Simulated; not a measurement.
# Magnetic state of LiFeP from several starts

Aim: find out whether LiFeP carries moments, and which collinear order costs least.

Calculated with an electronic-structure code; PBEsol; plane-wave spin-polarised DFT, collinear, default PAW files, self-consistent single point.

## (1) The starting structure

It takes space group P4/nmm (No. 129, tetragonal). The conventional cell has a = 3.667 Å, b = 3.667 Å, c = 5.829 Å, α = 90.00°, β = 90.00°, γ = 90.00°. Nearest to Li lie 5 P at 2.63 to 2.72 Å and 4 Fe at 2.72 Å. Nearest to Fe lie 4 P at 2.19 Å and 4 Fe at 2.59 Å and 4 Li at 2.72 Å. Nearest to P lie 4 Fe at 2.19 Å and 5 Li at 2.63 to 2.72 Å. Farther neighbours are not listed.

As a file:

```cif
data_structure
_symmetry_space_group_name_H-M 'P4/nmm:1'
_symmetry_Int_Tables_number 129
_cell_length_a 3.6669
_cell_length_b 3.6669
_cell_length_c 5.8293
_cell_angle_alpha 90.000
_cell_angle_beta 90.000
_cell_angle_gamma 90.000
_cell_volume 78.38
loop_
_atom_site_label
_atom_site_type_symbol
_atom_site_symmetry_multiplicity
_atom_site_Wyckoff_symbol
_atom_site_fract_x
_atom_site_fract_y
_atom_site_fract_z
_atom_site_occupancy
Li1 Li 2 c 0.00000 0.50000 0.65454 1
Fe1 Fe 2 a 0.00000 0.00000 0.00000 1
P1 P 2 c 0.50000 0.00000 0.79579 1
```

## (2) Order 1, typed as ferro ++

The density is converged from the given moments; the state reached depends on that start.

All moments start parallel, the simplest order.

Contents of input.yaml:

```yaml
crystal:
  lattice:
    - [3.6669254, 0.0, 0.0]
    - [0.0, 3.6669254, 0.0]
    - [0.0, 0.0, 5.82930352]
  atoms:
    - { symbol: Li, position: [0.0, 0.5, 0.65453739] }
    - { symbol: Li, position: [0.5, 0.0, 0.34546261] }
    - { symbol: Fe, position: [0.0, 0.0, 0.0], spin: 2.8 }
    - { symbol: Fe, position: [0.5, 0.5, 0.0], spin: 2.8 }
    - { symbol: P, position: [0.5, 0.0, 0.79578922] }
    - { symbol: P, position: [0.0, 0.5, 0.20421078] }
magnetization:
  spin_polarized: true
kpoints:
  mp_grid: { grid: [10, 10, 6] }
hamiltonian:
  xc: pbesol
scf:
  occupations: { method: fermi_dirac, width: 0.15 }
  lower_state_search: "off"
checkpoint:
  write: ground.run
  compress: false
  write_wavefunctions: false
  write_every: 100000
```

Run with:

```sh
dft run input.yaml --threads 8 --pin off --max-ram 15360MiB --backend cpu --events-out ev --progress --plain --runs-dir out
```

Numbers of over 12 decimals in the logs are rounded to 6 here.

What it wrote:

```text
band count auto-derived: 34 (N_el = 48.0; filled up to band 24; 33 by the electrons, moments and atoms)
Engine: dft, aarch64-unknown-linux-gnu
Pseudopotentials: kind: paw
Pseudopotential: Li, paw, valence charge 3, recommended cutoff 420 eV (normal), Li.paw
Pseudopotential: Fe, paw, valence charge 16, recommended cutoff 420 eV (normal), Fe.paw
Pseudopotential: P, paw, valence charge 5, recommended cutoff 420 eV (normal), P.paw
Functional definition: PBEsol
  exchange = pbesol_x
  correlation = pbesol_c
Crystal: 6 atoms, lattice volume = 78.383 Å³
Basis set: ecut = 420 eV, 1531 PW (Γ)
Bands: 34, of which v1, the nominal top of the filled ones, is band 24 counted from 1 (23 counted from 0)
Symmetry: 16 space group operations
Space group: P4/nmm (ITA 129), of the structure as read, at distance tolerance 4.3e-5 Å
Magnetic group: BNS 129.411 (UNI 1071), of the structure as read, at distance tolerance 4.3e-5 Å
k-points: 84 of 600
Non-local potential: Li, projectors of the file, l = 0: 3, l = 1: 2, l = 2: 1
Non-local potential: Fe, projectors of the file, l = 0: 3, l = 1: 2, l = 2: 3, l = 3: 1
Non-local potential: P, projectors of the file, l = 0: 2, l = 1: 2, l = 2: 2
PAW form: soft (Blöchl's): semilocal exchange-correlation on the pseudo side does not see the compensation charge
PAW frozen core: Fe, regenerated for the run's functional, and the local potential with it (the file was generated under x = pbe(κ = 0.804, μ = 0.219515), c = pbe(β = 0.066725))
PAW frozen core: P, regenerated for the run's functional, and the local potential with it (the file was generated under x = pbe(κ = 0.804, μ = 0.219515), c = pbe(β = 0.066725))
PAW one-centre angular grid: Li, 110 points (default); XC on 64 Gauss nodes
PAW one-centre angular grid: Fe, 590 points (default); XC on 64 Gauss nodes
PAW one-centre angular grid: P, 110 points (default); XC on 64 Gauss nodes
Initial density: superposition of atomic densities (chi_scale 0.1, normalization cell, long waves kept (reshape's long-wave potential 0.02 eV rms))
Starting moments: Σ|m| = 5.6 μB on 2 of 6 sites
Initial wavefunctions: pseudopotential atomic-orbital guess
Functional: x = pbesol(κ = 0.804, μ = 0.123457), c = pbesol(β = 0.046)
SCF iter   1: F=—  HF=-10788.801187 eV  |F-HF|=—  |Δ(HF+E_count)|=         —  Δρ=1.38e-1 (↑4.73e-2 ↓1.38e-1)  dr2=1.85e1  dr2_m=5.66e0  M=2.055 μB ∫|m|=2.657 μB  β_m=0.30  ethr=3.10e-3  ⟨swp⟩=6.8  Hψ=25660  notcnv=0  defer=29
preconditioner: auto → Kerker (q_TF=auto, 2.514 Å⁻¹)  [metal: Δε(μ)=0.001 eV  Ē_g=8.849 eV  σ=0.150 eV  W_gap=0.00  n_scr=20 (ndim 8)  ℏωp=22.2 eV  f_vac=0.000  D(μ)=4.03/eV (n_scr^D=36)]
spin=Collinear: Kerker preconditioning applied to the charge; magnetization (m = ρ↑ − ρ↓) channel mixes plain (no charge-response kernel on spin).
SCF iter   2: F=—  HF=-10787.958758 eV  |F-HF|=—  |Δ(HF+E_count)|=   8.42e-1  Δρ=9.71e-2 (↑9.71e-2 ↓4.62e-2)  dr2=2.71e0  dr2_m=3.32e0  M=1.977 μB ∫|m|=2.567 μB  β_m=0.30  ethr=3.10e-3  ⟨swp⟩=3.3  Hψ=13114  notcnv=0  defer=290
SCF iter   3: F=—  HF=-10787.931909 eV  |F-HF|=—  |Δ(HF+E_count)|=   2.68e-2  Δρ=6.50e-2 (↑6.26e-2 ↓6.50e-2)  dr2=2.47e0  dr2_m=2.77e0  M=1.471 μB ∫|m|=2.152 μB  β_m=0.30  ethr=3.10e-3  ⟨swp⟩=2.4  Hψ=9615  notcnv=0  defer=228
SCF iter   4: F=—  HF=-10787.714982 eV  |F-HF|=—  |Δ(HF+E_count)|=   2.17e-1  Δρ=4.97e-2 (↑4.97e-2 ↓4.15e-2)  dr2=2.64e-1  dr2_m=1.45e0  M=1.478 μB ∫|m|=2.077 μB  β_m=0.30  ethr=3.10e-3  ⟨swp⟩=3.2  Hψ=9862  notcnv=0  defer=228
SCF iter   5: F=—  HF=-10787.814217 eV  |F-HF|=—  |Δ(HF+E_count)|=   9.92e-2  Δρ=4.37e-2 (↑4.15e-2 ↓4.37e-2)  dr2=1.12e-1  dr2_m=1.30e0  M=1.147 μB ∫|m|=1.761 μB  β_m=0.30  ethr=5.50e-4  ⟨swp⟩=2.0  Hψ=7475  notcnv=0  defer=205
SCF iter   6: F=—  HF=-10787.902072 eV  |F-HF|=—  |Δ(HF+E_count)|=   8.79e-2  Δρ=3.78e-2 (↑3.45e-2 ↓3.78e-2)  dr2=2.67e-2  dr2_m=9.34e-1  M=0.992 μB ∫|m|=1.564 μB  β_m=0.30  ethr=2.33e-4  ⟨swp⟩=2.1  Hψ=8163  notcnv=0  defer=203
SCF iter   7: F=—  HF=-10787.981450 eV  |F-HF|=—  |Δ(HF+E_count)|=   7.94e-2  Δρ=3.30e-2 (↑2.83e-2 ↓3.30e-2)  dr2=3.70e-2  dr2_m=6.71e-1  M=0.869 μB ∫|m|=1.392 μB  β_m=0.30  ethr=5.56e-5  ⟨swp⟩=1.7  Hψ=6093  notcnv=0  defer=203
SCF iter   8: F=—  HF=-10788.033496 eV  |F-HF|=—  |Δ(HF+E_count)|=   5.20e-2  Δρ=2.54e-2 (↑2.54e-2 ↓2.45e-2)  dr2=2.12e-3  dr2_m=4.46e-1  M=0.806 μB ∫|m|=1.270 μB  β_m=0.30  ethr=5.56e-5  ⟨swp⟩=2.2  Hψ=7707  notcnv=0  defer=203
SCF iter   9: F=—  HF=-10788.070532 eV  |F-HF|=—  |Δ(HF+E_count)|=   3.70e-2  Δρ=2.13e-2 (↑2.11e-2 ↓2.13e-2)  dr2=3.42e-4  dr2_m=3.23e-1  M=0.725 μB ∫|m|=1.144 μB  β_m=0.30  ethr=4.41e-6  ⟨swp⟩=2.1  Hψ=8652  notcnv=0  defer=203
SCF iter  10: F=—  HF=-10788.097417 eV  |F-HF|=—  |Δ(HF+E_count)|=   2.69e-2  Δρ=1.82e-2 (↑1.82e-2 ↓1.76e-2)  dr2=3.29e-4  dr2_m=2.30e-1  M=0.664 μB ∫|m|=1.038 μB  β_m=0.30  ethr=7.13e-7  ⟨swp⟩=2.4  Hψ=10096  notcnv=0  defer=202
[...]
spin-set hold released at iteration 10 (site moments contracting): the magnetisation degrees of freedom join the quasi-Newton model from the next iteration; the mixer history was flushed
[...]
SCF iter  14: F=—  HF=-10788.181420 eV  |F-HF|=—  |Δ(HF+E_count)|=   3.34e-3  Δρ=1.42e-3 (↑8.65e-4 ↓1.42e-3)  dr2=5.01e-4  dr2_m=9.09e-4  M=0.087 μB ∫|m|=0.130 μB  β_m=0.86  ethr=5.32e-7  ⟨swp⟩=2.4  Hψ=9944  notcnv=0  defer=210
SCF iter  15: F=—  HF=-10788.182564 eV  |F-HF|=—  |Δ(HF+E_count)|=   1.14e-3  Δρ=3.31e-4 (↑3.31e-4 ↓1.71e-4)  dr2=1.66e-4  dr2_m=1.17e-5  M=0.010 μB ∫|m|=0.013 μB  β_m=0.93  ethr=5.32e-7  ⟨swp⟩=2.3  Hψ=9856  notcnv=0  defer=211
SCF iter  16: F=—  HF=-10788.182561 eV  |F-HF|=—  |Δ(HF+E_count)|=   2.41e-6  Δρ=8.90e-5 (↑5.58e-5 ↓8.90e-5)  dr2=3.53e-6  dr2_m=2.11e-6  M=-0.003 μB ∫|m|=0.004 μB  β_m=0.82  ethr=3.46e-7  ⟨swp⟩=1.5  Hψ=6363  notcnv=0  defer=213
SCF iter  17: F=—  HF=-10788.182557 eV  |F-HF|=—  |Δ(HF+E_count)|=   3.89e-6  Δρ=5.60e-5 (↑5.60e-5 ↓1.24e-5)  dr2=2.34e-6  dr2_m=6.79e-7  M=-0.002 μB ∫|m|=0.003 μB  β_m=0.89  ethr=7.35e-9  ⟨swp⟩=2.2  Hψ=8832  notcnv=0  defer=213
SCF iter  18: F=—  HF=-10788.182558 eV  |F-HF|=—  |Δ(HF+E_count)|=   3.27e-7  Δρ=2.04e-5 (↑2.04e-5 ↓1.01e-5)  dr2=8.62e-7  dr2_m=2.36e-8  M=-0.000 μB ∫|m|=0.000 μB  β_m=0.90  ethr=4.88e-9  ⟨swp⟩=1.6  Hψ=6168  notcnv=0  defer=213
iter 19 did not close the SCF: its close was put off for a magnetic moment that had not settled (scf_convergence_deferred on its scf_iter line)
SCF iter  19: F=-10788.182558 eV  HF=-10788.182558 eV  |F-HF|=5.10e-9  |Δ(HF+E_count)|=   5.59e-8  Δρ=2.62e-6 (↑2.62e-6 ↓1.47e-6)  dr2=1.29e-8  dr2_m=1.82e-9  M=0.000 μB ∫|m|=0.000 μB  β_m=0.95  ethr=2.08e-10  ⟨swp⟩=1.7  Hψ=12874  notcnv=0
iter 20 did not close the SCF: its close was put off for a magnetic moment that had not settled (scf_convergence_deferred on its scf_iter line)
SCF iter  20: F=-10788.182558 eV  HF=-10788.182558 eV  |F-HF|=4.51e-9  |Δ(HF+E_count)|=  8.73e-11  Δρ=1.33e-6 (↑7.69e-7 ↓1.33e-6)  dr2=5.24e-9  dr2_m=8.70e-11  M=0.000 μB ∫|m|=0.000 μB  β_m=0.91  ethr=2.69e-11  ⟨swp⟩=1.0  Hψ=14014  notcnv=0
SCF iter  21: F=-10788.182558 eV  HF=-10788.182558 eV  |F-HF|=8.20e-10  |Δ(HF+E_count)|=  3.46e-10  Δρ=5.54e-7 (↑5.03e-7 ↓5.54e-7)  dr2=9.10e-10  dr2_m=8.26e-12  M=0.000 μB ∫|m|=0.000 μB  ethr=1.09e-11  ⟨swp⟩=1.0  Hψ=11997  notcnv=0
WARN: the starting moments were not kept: the SCF closed with an absolute magnetisation of 4.2e-6 μB, where they sum to 5.6 μB in size (2 sites). That is at most 0.1 of that sum. Measured as dr2_m measures the in/out step, that magnetisation stands 2.1e-12 eV from none, at or under the dr2_threshold of 1.0e-7 eV: it is no larger than a step whose dr2_m would equal this threshold. The system may hold no moment; this S [...]
SCF 1 converged in 21 iterations: F = -10788.182558 eV  dr2 = 9.10e-10
  greatest PAW one-centre occupation: 1.001 electrons in one spin orbital (limit 2), on the Fe atom at site 3 (counted from 0), in its partial waves of l = 1
SCF converged after 21 iterations
Magnetization: 0.0000 μB (24.0000 up, 24.0000 down)
Absolute magnetization: 0.0000 μB (∫|ρ↑−ρ↓|, with the PAW one-centre terms)
Spin contamination: 0.0000 ħ² per cell (⟨S²⟩ above its minimum at these occupations)
Per-site moments (μB) at R_I (Å): [(-1.2256931210738942e-7, 1.082850), (-1.225693119240659e-7, 1.082850), (1.972718744926816e-7, 0.901730), (1.972718745882998e-7, 0.901730), (3.402317014829022e-7, 0.901730), (3.40231701334283e-7, 0.901730)]
Free energy (F): -10788.182558 eV
Harris-Foulkes:  -10788.182558 eV  (|F-HF|=8.20e-10)
Internal energy: -10787.959809 eV  (E = F + TS)
E sigma→0 (E₀):  -10788.071183 eV
Entropy (-TS):   -0.222749 eV (-37.125 meV/atom)
Fermi energy:    9.944574 eV
--- Per-component energies (eV) ---
  E_band       = -787.865370
  E_kinetic    = 909.230430
  E_local      = -8285.585267  (includes V_loc(G=0)·N_el)
  E_nonlocal   = 432.377033
  E_hartree    = 3623.978753
  E_xc         = -384.955229
  E_vxc        = -461.697523  (∫ρ·V_xc dr)
  E_paw        = -3814.780625  (= ΣΔE_a)
  E_vpaw       = -630.145486  (= ΣTr[D̂ρ^β])
  E_aug_tail   = 0.001484  (compensation charges beyond the density's cutoff)
  E_ewald      = -3268.676983
  E_core_change = 0.450595  (= ΣΔE_core)
  E_smearing   = -0.222749  (= −TS)
  E_closure    = -0.000000  (closes the sum)
  Σ components = -10788.182558   (vs F -10788.182558, Δ=0.00e0)
```

Run time: 8.7 s. Hardware: 8 threads of Arm Neoverse V1, shared host; peak memory 0.65 GiB; 58 s of CPU time.

The site moment vanishes on all atoms.

The run ends non-magnetic by the rule used here (no moment over 0.15 μB; the largest is 0.000).

## (3) Order 2, typed as antiferro +−

Opposed moments come next; the k mesh has the same density, so that energies compare.

input.yaml: that of step 2 with these lines changed.

```diff
@@ -9,3 +9,3 @@
     - { symbol: Fe, position: [0.0, 0.0, 0.0], spin: 2.8 }
-    - { symbol: Fe, position: [0.5, 0.5, 0.0], spin: 2.8 }
+    - { symbol: Fe, position: [0.5, 0.5, 0.0], spin: -2.8 }
     - { symbol: P, position: [0.5, 0.0, 0.79578922] }
```

What it wrote:

```text
[...]
Crystal: 6 atoms, lattice volume = 78.383 Å³
Basis set: ecut = 420 eV, 1531 PW (Γ)
Bands: 34, of which v1, the nominal top of the filled ones, is band 24 counted from 1 (23 counted from 0)
Symmetry: 8 space group operations
[...]
k-points: 84 of 600 (time reversal used)
[...]
Starting moments: Σ|m| = 5.6 μB on 2 of 6 sites
Starting magnetic order: antiferromagnet; an inversion exchanges its spin sublattices: spin-degenerate at every k-point
[...]
SCF iter   1: F=—  HF=-10789.281487 eV  |F-HF|=—  |Δ(HF+E_count)|=         —  Δρ=9.45e-2 (↑9.45e-2 ↓9.45e-2)  dr2=1.60e1  dr2_m=4.63e0  M=0.000 μB ∫|m|=2.835 μB  β_m=0.30  ethr=3.10e-3  ⟨swp⟩=6.4  Hψ=25652  notcnv=0  defer=84
[...]
SCF iter  28: F=-10788.182558 eV  HF=-10788.182558 eV  |F-HF|=8.44e-10  |Δ(HF+E_count)|=  8.19e-11  Δρ=6.62e-7 (↑3.77e-7 ↓6.62e-7)  dr2=8.35e-10  dr2_m=2.70e-11  M=-0.000 μB ∫|m|=0.000 μB  ethr=4.97e-12  ⟨swp⟩=1.0  Hψ=11901  notcnv=0
[...]
SCF 1 converged in 28 iterations: F = -10788.182558 eV  dr2 = 8.35e-10
[...]
SCF converged after 28 iterations
Magnetization: -0.0000 μB (24.0000 up, 24.0000 down)
Absolute magnetization: 0.0000 μB (∫|ρ↑−ρ↓|, with the PAW one-centre terms)
[...]
Per-site moments (μB) at R_I (Å): [(1.2663252001321332e-7, 1.082850), (1.2663251990537144e-7, 1.082850), (-3.3351221148813577e-6, 0.901730), (-9.95908281747201e-6, 0.901730), (5.526615618897123e-7, 0.901730), (5.526615620171774e-7, 0.901730)]
Free energy (F): -10788.182558 eV
[...]
Internal energy: -10787.959808 eV  (E = F + TS)
E sigma→0 (E₀):  -10788.071183 eV
Entropy (-TS):   -0.222750 eV (-37.125 meV/atom)
Fermi energy:    9.944588 eV
[...]
```

The job ended after 18 s (8 threads; peak memory 0.64 GiB).

The site moment vanishes on all atoms.

The run ends non-magnetic by the rule used here (no moment over 0.15 μB; the largest is 0.000).

## (4) Results

| Quantity | Value |
| --- | --- |
| lowest state found | non-magnetic |
| starts that kept a moment | 0 of 2 |

In words: None of the 2 starts keeps a moment, so these runs find no magnetism at this level; orders in larger cells may still exist. The runs' energies spread over under 0.001 meV an atom.

Caveats: Only free energies at a smearing of 0.15 eV are compared; with states at the Fermi level the differences shift at zero width. Only 1 distinct end states were reached, which is no proof of the ground state: further patterns and wavevectors are not in the ranking. The cell is a computed entry of a database, at its computed volume; whether it is the phase that this substance takes at low temperature was not checked, so the results belong to this structure alone. The program's own search for lower states was off in the run that this rests on.

[Logs and program files are shortened in this print: banners, set-up blocks, solver, clock and traceback lines can be left out without a mark of their own.]

[Logs are printed without paths, hosts, clocks, repeated set-up lines and the standing remarks that a program may print on its own settings, such as how far it seeks lower states.]

[Hosts, paths, dates, database ids (printed as entryN), source tags and the programs' standing remarks are cut or masked in the printed files.]

[Where a cell is said to come from a database of computed structures, the database is the Materials Project.]
